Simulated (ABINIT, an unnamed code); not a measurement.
# MgZrF6 (Fm-3m): Bethe-Salpeter spectra with ABINIT, part 2 of 3

Aim: the absorption spectrum of MgZrF6 (Fm-3m) with electron-hole interaction, and what each part of the kernel does.

ABINIT 10.8.3 and the unnamed code; LDA and many-body steps on it, plane waves. Known limits of the many-body steps: not at the basis limit; no spin-orbit coupling; coarse k mesh; bindings not settled in the k mesh.

So far. Step 5 (Excitons): The lowest state lies at 8.880 eV, 3.203 eV under the direct gap. Step 6 (Triplet (no exchange term)): The lowest triplet lies at 8.733 eV; without spin-orbit coupling triplets are dark, so no spectrum is read.

## 7. Beyond Tamm-Dancoff

Level of this step: Bethe-Salpeter equation on LDA with a scissors shift, plane waves, norm-conserving pseudopotentials (ABINIT).

File run.abi:

```
acell 3*1.0 Angstrom
rprim 
  0.000000000000 3.988016550000 3.988016550000
  3.988016550000 0.000000000000 3.988016550000
  3.988016550000 3.988016550000 -0.000000000000
ntypat 3
znucl 12 40 9
natom 8
typat 1 2 3 3 3 3 3 3
xred 
  0.500000000000 0.500000000000 0.500000000000
  0.000000000000 0.000000000000 0.000000000000
  0.747623080000 0.252376920000 0.252376920000
  0.252376920000 0.747623080000 0.747623080000
  0.252376920000 0.747623080000 0.252376920000
  0.747623080000 0.252376920000 0.747623080000
  0.252376920000 0.252376920000 0.747623080000
  0.747623080000 0.747623080000 0.252376920000
pp_dirpath "pseudos"
pseudos "Mg.upf, Zr.upf, F.upf"
ecut 38
ngkpt 2 2 2
nshiftk 1
shiftk 0 0 0
kptopt 1
chksymbreak 0
istwfk *1
occopt 1
irdwfk 1
optdriver 99
bs_calctype 1
mbpt_sciss 5.259 eV
bs_loband 16
nband 37
bs_exchange_term 1
bs_coulomb_term 11
bs_coupling 1
bs_algorithm 1
bs_freq_mesh 0 16 0.1 eV
zcut 0.15 eV
ecuteps 3.6
ecutwfn 19
inclvkb 2
irdscr 1
indata_prefix "in"
outdata_prefix "out"
tmpdata_prefix "tmp"
```

Run with:

```
$ OMP_NUM_THREADS=1 mpirun -n 4 abinit run.abi > log
```

Numbers of over 12 decimals in the logs are rounded to 6 here.

The log of the run:

```text
.Version 10.8.3 of ABINIT. v10.8.2 released Aug 2026.

 Symmetries : space group Fm -3 m (#225); Bravais cF (face-center cubic)
[... echo of the input left out ...]
== DATASET  1 ==================================================================
-   mpi_nproc: 4, omp_nthreads: 1 (-1 if OMP is not activated)

--- !DatasetInfo
iteration_state: {dtset: 1, }
dimensions: {natom: 8, nkpt: 3, mband: 37, nsppol: 1, nspinor: 1, nspden: 1, mpw: 3383, }
cutoff_energies: {ecut:  19.0, pawecutdg:  -1.0, }
electrons: {nelect:   6.40000000E+01, charge:   0.00000000E+00, occopt:   1.00000000E+00, tsmear:   1.00000000E-02, }

 Exciton: Calculation of dielectric properties by solving the Bethe-Salpeter equation
 in frequency domain and reciprocal space on a transitions basis set.
 Based on a program developed by L. Reining, V. Olevano, F. Sottile,
 S. Albrecht, and G. Onida. Incorporated in ABINIT by M. Giantomassi.

.Using double precision arithmetic ; gwpc =  8

[... cell and pseudopotentials left out ...]
--------------------------------------------------------------------------------

 ==== K-mesh for the wavefunctions ====
 Number of points in the irreducible wedge :     3
[... list of points left out ...]
 Together with 48 symmetry operations and time-reversal symmetry
 yields     8 points in the full Brillouin Zone.

 ==== Q-mesh for the screening function ====
 Number of points in the irreducible wedge :     3
[... list of points left out ...]
 Together with 48 symmetry operations and time-reversal symmetry
 yields     8 points in the full Brillouin Zone.

 vcoul_init : cutoff-mode = AUXILIARY_FUNCTION
 q-points for optical limit:   1
     1)      0.000010    0.000020    0.000030
 setmesh: FFT mesh size selected  =    30x   30x   30
[...]
q = (  0.000000  0.000000  1.384986) [r.l.u.]
 q = (  0.000000  1.199433  1.199433) [r.l.u.]
 q = (  1.199433  0.000000  1.199433) [r.l.u.]
 q = (  1.199433  1.199433  0.000000) [r.l.u.]
 Number of electrons calculated from density =   63.8723; Expected =   64.0000
 average of density, n =  0.074613
 r_s =    1.4736
 omega_plasma =   26.3489 [eV]

. Writing resonant excitonic Hamiltonian on file out_BSR; file size=   0.00 [Gb].
. Writing coupling excitonic Hamiltonian on file out_BSC; file size=   0.00 [Gb].
. Direct diagonalization of the full excitonic Hamiltonian, Matrix size= 1360
. Using LAPACK sequential version to solve FHv = ev with H positive definite.
 First excitonic eigenvalue:    8.88 [eV].
 Last  excitonic eigenvalue:   17.57 [eV].

 GW  direct gap      12.08  0.00 [eV]
 EXC direct gap       8.88  0.00 [eV]
 EXC binding energy   3.20  0.00 [eV]

 Excitonic eigenvalues up to the GW energy gap [eV]
681 (  8.88  0.00)
682 (  9.09  0.00)
683 (  9.12  0.00)
[...]
930 ( 12.07  0.00)
931 ( 12.08  0.00)

 Macroscopic dielectric function:
 omega [eV] <KS_RPA_nlf>  <GW_RPA_nlf>  <BSE>
   0.0000   1.5358   0.0000   1.3307   0.0000   1.3541  -0.0000
   0.1000   1.5359   0.0002   1.3307   0.0001   1.3541   0.0001
   0.2000   1.5362   0.0005   1.3307   0.0001   1.3542   0.0002
[...]
0.8000   1.5409   0.0019   1.3318   0.0004   1.3558   0.0006
   0.9000   1.5422   0.0022   1.3321   0.0005   1.3562   0.0007

 Writing KS-RPA macroscopic dielectric function without local fields to file: out_RPA_NLF_MDF
 Writing GW-RPA macroscopic dielectric function without local fields to file: out_GW_NLF_MDF
 Writing EXC Macroscopic dielectric function to file: out_EXC_MDF

== END DATASET(S) ==============================================================
================================================================================

 -outvars: echo values of variables after computation  --------
           etotal      0.0000000000E+00
            nband          37
             nkpt           3
          spgroup         225
 [... the other variables as echoed above ...]

 Calculation completed.
```

On 4 MPI ranks of Arm Neoverse V2, shared host.

This step gave:

```yaml
direct_gap_of_the_transition_levels: 12.08 eV
transitions_in_the_window: 680
lowest_state: 8.88 eV
binding_of_the_lowest_state_below_the_direct_gap: 3.203 eV
coulomb_term_of_one_mesh_cell: 2.049 eV
```

The binding is 1.6 times the screened Coulomb term of one mesh cell (2.05 eV), so it is not shown settled.

The lowest state lies at 8.880 eV, 3.203 eV under the direct gap.

## 8. Dielectric constant by perturbation theory

This step: unnamed code; DFT, LDA, linear response to an electric field, plane waves, PAW.

The response to a uniform field gives ε∞, a yardstick for the screening that GW builds on its mesh.

File input.yaml:

```yaml
crystal:
  lattice:
    - [0.0, 3.98801655, 3.98801655]
    - [3.98801655, 0.0, 3.98801655]
    - [3.98801655, 3.98801655, 0.0]
  atoms:
    - { symbol: Mg, position: [0.5, 0.5, 0.5] }
    - { symbol: Zr, position: [0.0, 0.0, 0.0] }
    - { symbol: F, position: [0.74762308, 0.25237692, 0.25237692] }
    - { symbol: F, position: [0.25237692, 0.74762308, 0.74762308] }
    - { symbol: F, position: [0.25237692, 0.74762308, 0.25237692] }
    - { symbol: F, position: [0.74762308, 0.25237692, 0.74762308] }
    - { symbol: F, position: [0.25237692, 0.25237692, 0.74762308] }
    - { symbol: F, position: [0.74762308, 0.74762308, 0.25237692] }
kpoints:
  mp_grid: { grid: [6, 6, 6] }
hamiltonian:
  xc: lda
scf:
  occupations: { method: fixed }
dielectric: {}
```

Run with:

```
$ dft run input.yaml --threads 4 --pin off --max-ram 7372MiB --backend cpu --events-out ev --progress --plain --runs-dir out
```

The log of the run:

```text
Engine: dft, aarch64-unknown-linux-gnu
Pseudopotentials: kind: paw
Pseudopotential: Mg, paw, valence charge 10, recommended cutoff 420 eV (normal), Mg.paw
Pseudopotential: Zr, paw, valence charge 12, recommended cutoff 420 eV (normal), Zr.paw
Pseudopotential: F, paw, valence charge 7, recommended cutoff 420 eV (normal), F.paw
Functional definition: SPW92
  exchange = slater_x
  correlation = pw_c
[...]
site 3:
[...]
site 4:
[...]
site 5:
[...]
site 6:
[...]
0.00000    0.00000   -2.10498
    site 7:
        -0.64336   -0.00000   -0.00000
         0.00000   -0.64336    0.00000
        -0.00000    0.00000   -2.10498
  Z* charge neutrality: 8.966e-5 e pre-enforcement
  k-mesh period / interband length: 33.8 Å / 0.88 Å = 38.63 at k = (0.0000, 0.0000, 0.0000), direct gap 6.817 eV — 14 or more, which is no proof of convergence
[key lines of the parts left out:]
SCF converged after 9 iterations
Free energy (F): -10754.334487 eV
Fermi energy:    -0.585182 eV
```

The job ended after 13 s (4 threads; peak memory 0.82 GiB; 49 s of CPU time).

The field response gives a mean ε∞ of 2.05, which the model screening below takes as its input.

## 9. Model screening

This step: ABINIT 10.8.3; Bethe-Salpeter equation on LDA with a scissors shift, plane waves, norm-conserving pseudopotentials.

Changes to run.abi since step 7:

```diff
@@ -32,9 +32,9 @@
 mbpt_sciss 5.259 eV
-bs_loband 16
-nband 37
+bs_loband 15
+nband 39
 bs_exchange_term 1
-bs_coulomb_term 11
-bs_coupling 1
-bs_algorithm 1
-bs_freq_mesh 0 16 0.1 eV
+bs_coulomb_term 21
+bs_coupling 0
+bs_algorithm 2
+bs_freq_mesh 0 18 0.1 eV
 zcut 0.15 eV
@@ -43,3 +43,6 @@
 inclvkb 2
-irdscr 1
+mdf_epsinf 2.05
+irdden 1
+bs_haydock_niter 300
+bs_haydock_tol -0.02 0
 indata_prefix "in"
```

Run with:

```
$ OMP_NUM_THREADS=1 mpirun -n 4 abinit run.abi > log
```

The log of the run:

```text
.Version 10.8.3 of ABINIT. v10.8.2 released Aug 2026.

 Symmetries : space group Fm -3 m (#225); Bravais cF (face-center cubic)
[... echo of the input left out ...]
== DATASET  1 ==================================================================
-   mpi_nproc: 4, omp_nthreads: 1 (-1 if OMP is not activated)

--- !DatasetInfo
iteration_state: {dtset: 1, }
dimensions: {natom: 8, nkpt: 3, mband: 39, nsppol: 1, nspinor: 1, nspden: 1, mpw: 3383, }
cutoff_energies: {ecut:  19.0, pawecutdg:  -1.0, }
[...]
0.1000   1.7097   0.0003   1.4522   0.0001   1.4960   0.0001
   0.2000   1.7100   0.0005   1.4522   0.0001   1.4961   0.0002
[...]
0.8000   1.7154   0.0022   1.4535   0.0005   1.4978   0.0007
   0.9000   1.7170   0.0025   1.4539   0.0006   1.4983   0.0008

== END DATASET(S) ==============================================================
================================================================================

 -outvars: echo values of variables after computation  --------
           etotal      0.0000000000E+00
            nband          39
             nkpt           3
          spgroup         225
 [... the other variables as echoed above ...]

 Calculation completed.
```

Hardware: 4 MPI ranks.

This step gave:

```yaml
direct_gap_of_the_transition_levels: 12.08 eV
transitions_in_the_window: 1008
coulomb_term_of_one_mesh_cell: 1.980 eV
```

## 10. Empty states on the mesh, 4×4×4 mesh, 52 bands

This step: DFT, LDA, plane waves, norm-conserving pseudopotentials.

Changes to run.abi since step 9:

```diff
@@ -21,28 +21,15 @@
 ecut 38
-ngkpt 2 2 2
+ngkpt 4 4 4
 nshiftk 1
-shiftk 0 0 0
-kptopt 1
+shiftk 0.11 0.21 0.31
+kptopt 3
 chksymbreak 0
+iscf -2
+irdden 1
 istwfk *1
-occopt 1
-irdwfk 1
-optdriver 99
-bs_calctype 1
-mbpt_sciss 5.259 eV
-bs_loband 15
-nband 39
-bs_exchange_term 1
-bs_coulomb_term 21
-bs_coupling 0
-bs_algorithm 2
-bs_freq_mesh 0 18 0.1 eV
-zcut 0.15 eV
-ecuteps 3.6
-ecutwfn 19
-inclvkb 2
-mdf_epsinf 2.05
-irdden 1
-bs_haydock_niter 300
-bs_haydock_tol -0.02 0
+nband 52
+nbdbuf 4
+tolwfr 1e-09
+nstep 60
+prtvol 0
 indata_prefix "in"
```

The log of the run:

```text
.Version 10.8.3 of ABINIT. v10.8.2 released Aug 2026.

 Symmetries : space group Fm -3 m (#225); Bravais cF (face-center cubic)
[... echo of the input left out ...]
== DATASET  1 ==================================================================
-   mpi_nproc: 4, omp_nthreads: 1 (-1 if OMP is not activated)

--- !DatasetInfo
iteration_state: {dtset: 1, }
dimensions: {natom: 8, nkpt: 64, mband: 52, nsppol: 1, nspinor: 1, nspden: 1, mpw: 9595, }
cutoff_energies: {ecut:  38.0, pawecutdg:  -1.0, }
[...]
0.16254    0.16274    0.16278    0.18839    0.30950    0.31031    0.33861    0.43423
   0.43630    0.44353    0.44906    0.46243    0.47303    0.47352    0.49146    0.50087
   0.52272    0.52494    0.53377    0.56457
 prteigrs : prtvol=0 or 1, do not print more k-points.

== END DATASET(S) ==============================================================
================================================================================

 -outvars: echo values of variables after computation  --------
            nband          52
             nkpt          64
          spgroup         225
 [... the other variables as echoed above ...]

 Calculation completed.
```

This step gave:

- gap: 6.828 eV
- k of the valence top: 0.0275, 0.0525, 0.0775
- k of the conduction bottom: 0.0275, 0.0525, 0.0775
- least direct gap: 6.828 eV
- k points computed: 64
- lowest point of the top converged band, above the valence top: 16.03 eV

On this mesh the gap is 6.828 eV.

## 11. Denser, shifted k mesh (4×4×4)

This step: Bethe-Salpeter equation on LDA with a scissors shift, plane waves, norm-conserving pseudopotentials.

Changes to run.abi since step 10:

```diff
@@ -26,10 +26,23 @@
 chksymbreak 0
-iscf -2
+istwfk *1
+occopt 1
+irdwfk 1
+optdriver 99
+bs_calctype 1
+mbpt_sciss 5.259 eV
+bs_loband 20
+nband 40
+bs_exchange_term 1
+bs_coulomb_term 21
+bs_coupling 0
+bs_algorithm 2
+bs_freq_mesh 0 18 0.1 eV
+zcut 0.15 eV
+ecuteps 3
+ecutwfn 19
+inclvkb 2
+mdf_epsinf 2.05
 irdden 1
-istwfk *1
-nband 52
-nbdbuf 4
-tolwfr 1e-09
-nstep 60
-prtvol 0
+bs_haydock_niter 300
+bs_haydock_tol -0.02 0
 indata_prefix "in"
```

The log of the run:

```text
.Version 10.8.3 of ABINIT. v10.8.2 released Aug 2026.

 Symmetries : space group Fm -3 m (#225); Bravais cF (face-center cubic)
[... echo of the input left out ...]
== DATASET  1 ==================================================================
-   mpi_nproc: 4, omp_nthreads: 1 (-1 if OMP is not activated)

--- !DatasetInfo
iteration_state: {dtset: 1, }
dimensions: {natom: 8, nkpt: 64, mband: 40, nsppol: 1, nspinor: 1, nspden: 1, mpw: 3417, }
cutoff_energies: {ecut:  19.0, pawecutdg:  -1.0, }
[...]
0.1000   1.6777   0.0003   1.4326   0.0001   1.4925   0.0001
   0.2000   1.6780   0.0005   1.4327   0.0001   1.4926   0.0002
[...]
0.8000   1.6831   0.0021   1.4339   0.0005   1.4945   0.0007
   0.9000   1.6845   0.0023   1.4342   0.0006   1.4950   0.0008

== END DATASET(S) ==============================================================
================================================================================

 -outvars: echo values of variables after computation  --------
           etotal      0.0000000000E+00
            nband          40
             nkpt          64
          spgroup         225
 [... the other variables as echoed above ...]

 Calculation completed.
```

This step gave:

```
direct gap of the transition levels : 12.09 eV
transitions in the window           : 6656
Coulomb term of one mesh cell       : 0.9902 eV
```

## 12. Empty states on the mesh, 4×4×4 mesh, 52 bands

This step: DFT, LDA, plane waves, norm-conserving pseudopotentials.

Changes to run.abi since step 11:

```diff
@@ -26,23 +26,10 @@
 chksymbreak 0
+iscf -2
+irdden 1
 istwfk *1
-occopt 1
-irdwfk 1
-optdriver 99
-bs_calctype 1
-mbpt_sciss 5.259 eV
-bs_loband 20
-nband 40
-bs_exchange_term 1
-bs_coulomb_term 21
-bs_coupling 0
-bs_algorithm 2
-bs_freq_mesh 0 18 0.1 eV
-zcut 0.15 eV
-ecuteps 3
-ecutwfn 19
-inclvkb 2
-mdf_epsinf 2.05
-irdden 1
-bs_haydock_niter 300
-bs_haydock_tol -0.02 0
+nband 52
+nbdbuf 4
+tolwfr 1e-09
+nstep 60
+prtvol 0
 indata_prefix "in"
```

The log of the run:

```text
.Version 10.8.3 of ABINIT. v10.8.2 released Aug 2026.

 Symmetries : space group Fm -3 m (#225); Bravais cF (face-center cubic)
[... echo of the input left out ...]
== DATASET  1 ==================================================================
-   mpi_nproc: 4, omp_nthreads: 1 (-1 if OMP is not activated)

--- !DatasetInfo
iteration_state: {dtset: 1, }
dimensions: {natom: 8, nkpt: 64, mband: 52, nsppol: 1, nspinor: 1, nspden: 1, mpw: 9595, }
cutoff_energies: {ecut:  38.0, pawecutdg:  -1.0, }
[...]
0.16254    0.16274    0.16278    0.18839    0.30950    0.31031    0.33861    0.43423
   0.43630    0.44353    0.44906    0.46243    0.47303    0.47352    0.49146    0.50087
   0.52272    0.52494    0.53377    0.56457
 prteigrs : prtvol=0 or 1, do not print more k-points.

== END DATASET(S) ==============================================================
================================================================================

 -outvars: echo values of variables after computation  --------
            nband          52
             nkpt          64
          spgroup         225
 [... the other variables as echoed above ...]

 Calculation completed.
```

Numbers from this step:

| Quantity | Value |
| --- | --- |
| gap | 6.828 eV |
| k of the valence top | 0.0275, 0.0525, 0.0775 |
| k of the conduction bottom | 0.0275, 0.0525, 0.0775 |
| least direct gap | 6.828 eV |
| k points computed | 64 |
| lowest point of the top converged band, above the valence top | 16.03 eV |

On this mesh the gap is 6.828 eV.

[end of part 2 of 3]

[Paths, hosts, dates, memory and timing lines, banners, echoed tables and standing remarks are left out of the program output.]

[Logs are printed without paths, hosts, clocks, repeated set-up lines and the standing remarks that a program may print on its own settings, such as how far it seeks lower states.]

[Runs of the session that timed out or met a known fault of the program may be left out.]

[Hosts, paths, dates, database ids (printed as entryN), source tags and the programs' standing remarks are cut or masked in the printed files.]

[G0W0 gaps are taken among the corrected bands and points alone; a level outside them can change the order at an edge.]

[Where the unnamed code stands beside ABINIT at settings called matched, ABINIT's density can come from a denser mesh and the files from another edition; pairs whose starting gaps differed by over 0.03 eV were left out, so agreement reads better than it is.]
